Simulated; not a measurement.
# B_N in AlN (F-43m), charge 0, part 2 of 2

Aim: the structure, spin and electronic states of B_N in AlN (F-43m) with charge 0. The model is a cell of 54 host atoms with 1 N taken out and 1 B put in.

Plane-wave PAW DFT, r2SCAN; relaxation and single points of a defect supercell.

So far: The starting structure; Geometry, r2SCAN.

## Step 2: Geometry, r2SCAN (continued)

Level of this step: plane-wave PAW DFT, r2SCAN; relaxation of all atoms of a defect supercell; PAW set soft_1.

The steps of the relaxation:

```
step  energy less that of the first step (eV)  largest force component (eV/Å)
   1                                   0.0000                          2.9165
   2                                  -1.8018                          1.1968
   3                                  -2.3757                          0.9706
   4                                  -2.2892                          0.9334
   5                                  -2.5377                          0.3121
   6                                  -2.3886                          0.8802
   7                                  -2.5560                          0.0304
   8                                  -2.5566                          0.0206
   9                                  -2.5530                          0.2003
  10                                  -2.5569                          0.0192
  11                                  -2.5570                          0.0236
  12                                  -2.5574                          0.0285
  13                                  -2.5577                          0.0260
  14                                  -2.5580                          0.0171
  15                                  -2.5580                          0.0171
```

Relaxation steps 4, 6, 9 were tried and not accepted.

The atoms that moved most (Å, from the sites as typed, ahead of the random displacement, the mean shift of all atoms taken out):

```
atom      dx      dy      dz  length
 B28   0.030  -0.184  -0.028   0.188
Al27  -0.092  -0.114  -0.101   0.177
Al33   0.082  -0.114   0.105   0.175
Al29  -0.022   0.162   0.005   0.164
Al45   0.028   0.137  -0.013   0.141
 N32   0.001  -0.053   0.061   0.081
 N10  -0.001  -0.055  -0.054   0.077
 N16   0.055  -0.050   0.010   0.075
```

The largest force component ends at 0.0171 eV/Å, within the tolerance of 0.02 eV/Å. The energy fell by 2.56 eV, counted from the randomly displaced start.

Neighbours of B28 at the end:

```
atom  distance (Å)
Al33         1.964
Al27         1.968
Al29         2.068
Al45         2.103
 N12         2.985
 N16         3.015
 N10         3.019
 N26         3.052
 N32         3.064
 N44         3.066
```

## Step 3: Single point on the relaxed structure

The relaxed structure is kept and the sampling changed to a 2×2×2 shifted mesh. This run also reports how far each state near the gap is spread.

The sampling is now a 2×2×2 shifted mesh.

The input, q0.point/input.yaml:

```yaml
crystal:
  checkpoint: "../q0.relax.run"
  host: checkpoint
basis:
  ecutwfc: 500
  xc_grid: 2
hamiltonian:
  xc: r2scan
  pseudopotentials: { kind: paw, paw: { folder: soft_1 } }
kpoints:
  mp_grid: { grid: [2, 2, 2], shift: [0.5, 0.5, 0.5] }
scf:
  occupations: { method: fermi_dirac, width: 0.01 }
  max_iter: 80
output:
  forces: true
  eigenvalues: true
  charged_corrections:
    epsilon: 4.64
    static_epsilon: 8.51
    defect_position: [0.416667, 0.416667, 0.416667]
  eigenstates: { localisation: true }
  populations: true
  band_densities: [{ bands: [v1, v1] }, { bands: [c1, c1] }]
  write_density: true
  write_potential: true
  volumetric_format: npy
checkpoint:
  read: "../q0.relax.run"
  write: "../q0.point.run"
  compress: false
  write_wavefunctions: false
  write_every: 100000
```

The run is started by

```console
dft run input.yaml --threads 4 --pin off --max-ram 7536MiB --backend cpu --events-out ev --progress --plain --runs-dir out
```

Numbers of over 12 decimals in the logs are rounded to 6 here.

What it wrote:

```text
[...]
crystal.checkpoint: the structure is that of <dir>, a `relax` run, at its step 15: its result, under r2scan at a charge of 0 e; 54 atoms read, 0 with a starting moment; crystal.structure_sha256 for this input is
[...]
Crystal: 54 atoms, lattice volume = 563.102 Å³
Basis set: ecut = 500 eV, 14331 PW (Γ), exchange–correlation on 144×144×144 points (8 copies of the dense FFT grid, shifted against one another)
Bands: 161, of which v1, the nominal top of the filled ones, is band 107 counted from 1 (106 counted from 0)
Symmetry: 1 space group operations
[...]
k-points: 4 of 8 (time reversal used)
[...]
SCF iter   8: F=-24831.330652 eV  HF=-24831.330652 eV  |F-HF|=2.44e-10  |Δ(HF+E_count)|=   1.17e-8  Δρ=1.43e-6  dr2=9.82e-9  dr2_τ=1.16e-9  ethr=4.67e-11  ⟨swp⟩=14.0  Hψ=3935  notcnv=0
SCF 1 converged in 8 iterations: F = -24831.330652 eV  dr2 = 9.82e-9
[...]
SCF converged after 8 iterations
Free energy (F): -24831.330652 eV
[...]
Internal energy: -24831.330421 eV  (E = F + TS)
E sigma→0 (E₀):  -24831.330536 eV
Entropy (-TS):   -0.000231 eV (-0.004 meV/atom)
Fermi energy:    8.454098 eV
[...]
--- Forces (eV/Å), atoms counted from 1 ---
  atom   1  Al     0.05495221     0.01696685     0.05342829
  atom   2  N     -0.07081923     0.02155341    -0.05588418
  [... 9 atoms left out ...]
  atom  12  N      0.01151173     0.06833329    -0.09071345
  [... 14 atoms left out ...]
  atom  27  Al     0.02350609    -0.00566325     0.03626113
  atom  28  B     -0.21224955     0.19842389    -0.08120152
  atom  29  Al     0.23130599    -0.19973061     0.00723494
  atom  30  N     -0.03629671    -0.01879325    -0.01431853
  [... 2 atoms left out ...]
  atom  33  Al     0.24042506     0.00283306     0.12478632
  [... 6 atoms left out ...]
  atom  40  N     -0.02202712    -0.01454930    -0.08084555
  [... 3 atoms left out ...]
  atom  44  N     -0.07169822     0.05390781     0.03512581
  atom  45  Al    -0.03521446    -0.22273339     0.11429482
  atom  46  N     -0.01616383    -0.02877621    -0.01672606
  [... 8 atoms left out ...]
  max |Σ_I F_I| component: 3.36e-2 eV/Å
--- Band table (eV) ---
[...]
[... further k-points left out ...]
--- Löwdin populations: 54 sites ---
  site symbol       q [e]
     0     Al      1.8856
     1      N      6.0466
  [... 9 atoms left out ...]
    11      N      5.9892
  [... 14 atoms left out ...]
    26     Al      2.0021
    27      B      3.9465
    28     Al      1.9588
    29      N      6.0519
  [... 2 atoms left out ...]
    32     Al      1.9985
  [... 6 atoms left out ...]
    39      N      6.0420
  [... 3 atoms left out ...]
    43      N      5.9950
    44     Al      1.9476
    45      N      6.0514
  [... 8 atoms left out ...]
  spilling = 0.007956 (of n_electrons = 214.000000)
--- Band densities, each state counted as filled ---
  window                                       electrons  max residual (eV)  cut levels
  bands: [v1, v1]                               2.000000             1.6e-9           0
  bands: [c1, c1]                               2.000000             1.2e-4           0
```

It took 53 s on 4 threads of Arm Neoverse V1, shared host; peak memory 2.5 GiB.

Under r2SCAN at a 2×2×2 shifted mesh the largest force component on this structure is 0.24 eV/Å, so it isn't at rest in these settings.

From eigenstates.tsv, first k-point; energies on the run's zero. The participation number counts the atoms that a state is spread over, of 54; bands count from 0.

```
spin  band  energy (eV)  occupation  participation  largest share on  share
both   101        6.335        2.00           26.7               N34   0.07
both   102        6.355        2.00           27.9               N22   0.07
both   103        6.553        2.00           24.7               N48   0.07
both   104        6.556        2.00           23.4               N52   0.08
both   105        8.228        2.00            4.6               B28   0.43
both   106        8.398        1.99            4.6               B28   0.43
both   107        8.890        0.00            4.3               B28   0.45
both   108       11.674        0.00           47.9              Al21   0.03
both   109       11.743        0.00           48.3              Al29   0.03
both   110       11.825        0.00           49.5               Al7   0.03
both   111       12.201        0.00           51.3               N42   0.03
```

Under r2SCAN at the first k-point of a 2×2×2 shifted mesh, the highest filled state is spread over 5 of 54 atoms, and the lowest empty one, 0.49 eV above it, is spread over 4 of 54 atoms.

Löwdin populations of the atoms near the centre, and their excess over far atoms of the same element, which can also hold differences between inequivalent host sites (the log counts sites from 0):

```
atom  distance from the centre (Å)  electrons  excess
 B28                          0.19      3.947       -
Al45                          1.95      1.948   0.059
Al29                          1.97      1.959   0.070
Al33                          2.06      1.998   0.109
Al27                          2.07      2.002   0.113
 N44                          3.02      5.995  -0.052
 N12                          3.02      5.989  -0.058
 N40                          3.11      6.042  -0.005
```

Smooth density of the highest filled band in the ac plane at fractional y = 0.417, through the centre, with atoms of N and B within 0.45 Å of it.

Ten steps, logarithmic in the rise over the least value, from '_' (0.00 Å⁻³) to '@' (0.35 Å⁻³), each cell a mean:
```
________________..::------..________________________
________________....::::::..________________________
________________..::::....__________________________
__________________::==--::__________________________
__________________::++++--..________________________
____..__________..--==++--..________________________
____....________..--++**--____________..____________
__________________..--==--..________________________
______________..::::........________________________
______________::--====--..__________________________
__________......--++**++==::________________________
..::::..__::------++####**==::____..........__......
==--++==..::==****++##%%##**==::..--==::==::....::--
********--..++##%%%%%%%%%%##++--..--++++++==::..::==
++**++**==..==##%%@@@@##******==::..==++--==--::::--
----::----::::++##@@@@%%========::....--::..::....::
......__......--++##%%##++::::::::..__....__________
____________....::==++**++--..__..__________________
______________......::----::..______________________
______________..::----..____________________________
________________..==**++--__________________________
__________________::++##++::__________..____________
________________::==**++--::..______________________
________________..--++++==..________________________
```
Columns run along a (9.3 Å), rows up along c (9.3 Å). Atoms in or near the plane, at fractional coordinates: N at (0.08, 0.08), N at (0.07, 0.42), N at (0.09, 0.74), N at (0.42, 0.08), B at (0.40, 0.41), N at (0.42, 0.75), N at (0.74, 0.09), N at (0.75, 0.42), N at (0.75, 0.75).

Smooth density of the lowest empty band in the ac plane at fractional y = 0.417, through the centre, with atoms of N and B within 0.45 Å of it.

Ten steps, logarithmic in the rise over the least value, from '_' (0.00 Å⁻³) to '@' (0.42 Å⁻³), each cell a mean:
```
__________________....::..______________::------::..
::..________________....________________....::::----
==--..____________......____________________..::----
++==::____________..::....____________________..::==
++**==....__________----..____________..________..--
==**++++==::______..::--..______________..________..
__::**%%**--..____..--==::__________________________
__..++##**--......__..--::..________________________
____::----..::====--..______________________________
__________::==******==::____________________________
________..--**##%%%%**--..__________________________
________..--**%%@@@@##==..________..________________
::..--::__::++##@@@@%%==..::::____::--..::....__....
----====....--++##%%##****++==--..::======--......::
::----==--__..--====**@@@@%%##++::..----::--::......
......::::..__......++@@@@@@%%**==........__....____
__________________..==##%%%%%%##++::________________
____________________--++********==..________________
______________________::--====--::..::..____________
________________..::..__..::::....==++==..__________
__________________::==--..______::**%%##::__________
__..______________..--==::______..==****==::..______
__....____________::----..________..::==##++--::..__
__________________..----::____________::++++==--::__
```
Columns run along a (9.3 Å), rows up along c (9.3 Å). Atoms in or near the plane, at fractional coordinates: N at (0.08, 0.08), N at (0.07, 0.42), N at (0.09, 0.74), N at (0.42, 0.08), B at (0.40, 0.41), N at (0.42, 0.75), N at (0.74, 0.09), N at (0.75, 0.42), N at (0.75, 0.75).

Valence density in the ac plane at fractional y = 0.417, through the centre, with atoms of N and B within 0.45 Å of it. It is the smooth field of the valence electrons, not physical close to the nuclei.

Ten even steps from '_' (0.1 e/Å³) to '@' (3.4 e/Å³), each cell a mean:
```
____......____________......________________________
____________________________________________________
__________________..______________....______________
..::..__________..::--..__________::--::..__________
--****--________..++%%**::________::**%%==..______..
--%%@@##--______..++@@@@**::______::##@@@@==..______
..++@@@@++..______::**@@##--..____..==##@@**::______
__::==++--..________::====::..______..::==--::______
____........__________......____________....________
____________________________________________________
..________________________________....______________
::::..____________....____________::--::..________..
++##++::__________........________--##%%==..______..
++@@@@**..______......::..________::##@@@@==..____..
--##@@%%--..____..::::......______..==%%@@**::______
..::====::..______..::..____________..::==--::______
____......__________..__________________....________
____________________________________________________
..________________________________....______________
::::..__________..::::..________..::--::..________..
==##**::________::++**==..______..--##%%==..______..
==@@@@##::______::**@@@@==..______--%%@@%%--..____..
::**@@%%==..____..--%%@@##--______..==%%%%==..______
__::====--..______..--++++::..______..::--::..______
```
Columns run along a (9.3 Å), rows up along c (9.3 Å). Atoms in or near the plane, at fractional coordinates: N at (0.08, 0.08), N at (0.07, 0.42), N at (0.09, 0.74), N at (0.42, 0.08), B at (0.40, 0.41), N at (0.42, 0.75), N at (0.74, 0.09), N at (0.75, 0.42), N at (0.75, 0.75).

From the caveats of place-levels on the r2SCAN run of this state at a 2×2×2 shifted mesh, each cut to its opening words:

- charge 0: its alignment with the host at atomic sites is doubtful: the mean over the far sites moves by +0.0655 eV from their farther parts to their nearer, more than [...]

## Step 4: Summary of results

* charge: 0
* total moment: none, the run has no spin polarisation
* energy over the lowest state of this charge, uncorrected: 0.66 eV
* energy gained in the first finished relaxation of this state as set up: 2.56 eV, from the randomly displaced start
* largest displacement from the ideal sites: 0.19 Å
* neighbours of B28: Al 1.96, Al 1.97, Al 2.07, Al 2.10, N 2.99, N 3.01, N 3.02, N 3.05, N 3.06, N 3.07 Å
* move of B28 off its site: 0.19 Å
* highest filled state at the first k-point: spread over 5 of 54 atoms
* lowest empty state at the first k-point: 0.49 eV above it, spread over 4 of 54 atoms

In words: At charge 0 the cell relaxes by 2.56 eV from its start (a figure that depends in part on that start) in its first finished relaxation; after the last one (r2SCAN) atoms stand up to 0.19 Å from the ideal sites; at the first k-point the highest filled state is spread over 5 of 54 atoms and the lowest empty one lies 0.49 eV above it. place-levels (r2SCAN) holds charge 0 at 2 μB (lowest) and 0 μB (0.66 eV over the lowest), and puts (+1/0) at 1.66 eV and (0/−1) at 2.49 eV above the valence top, with a gap of 3.92 eV. Another run of this charge, with another spin or start, lies 0.66 eV lower under r2SCAN at a 2×2×2 shifted mesh, so this is not the ground state. The energy fell by 2.558 eV from the randomly displaced start; against the sites as typed, B28 ends farthest off, by 0.19 Å, once the mean shift is taken out. Keep in mind: r2SCAN makes the gap too small and tends to spread out bound carriers; force components of up to 0.24 eV/Å remain in a run at the final settings.

[Logs are printed without paths, hosts, clocks, repeated set-up lines and the standing remarks that a program may print on its own settings, such as how far it seeks lower states.]

[Hosts, paths, dates, database ids (printed as entryN), source tags and the programs' standing remarks are cut or masked in the printed files.]

[A defect's name tells the site on which it was built; relaxed atoms can leave that site.]

[For some hosts the program warned that the k-mesh of the response run may be too coarse for force constants and the static dielectric constant; such warnings are not shown here.]
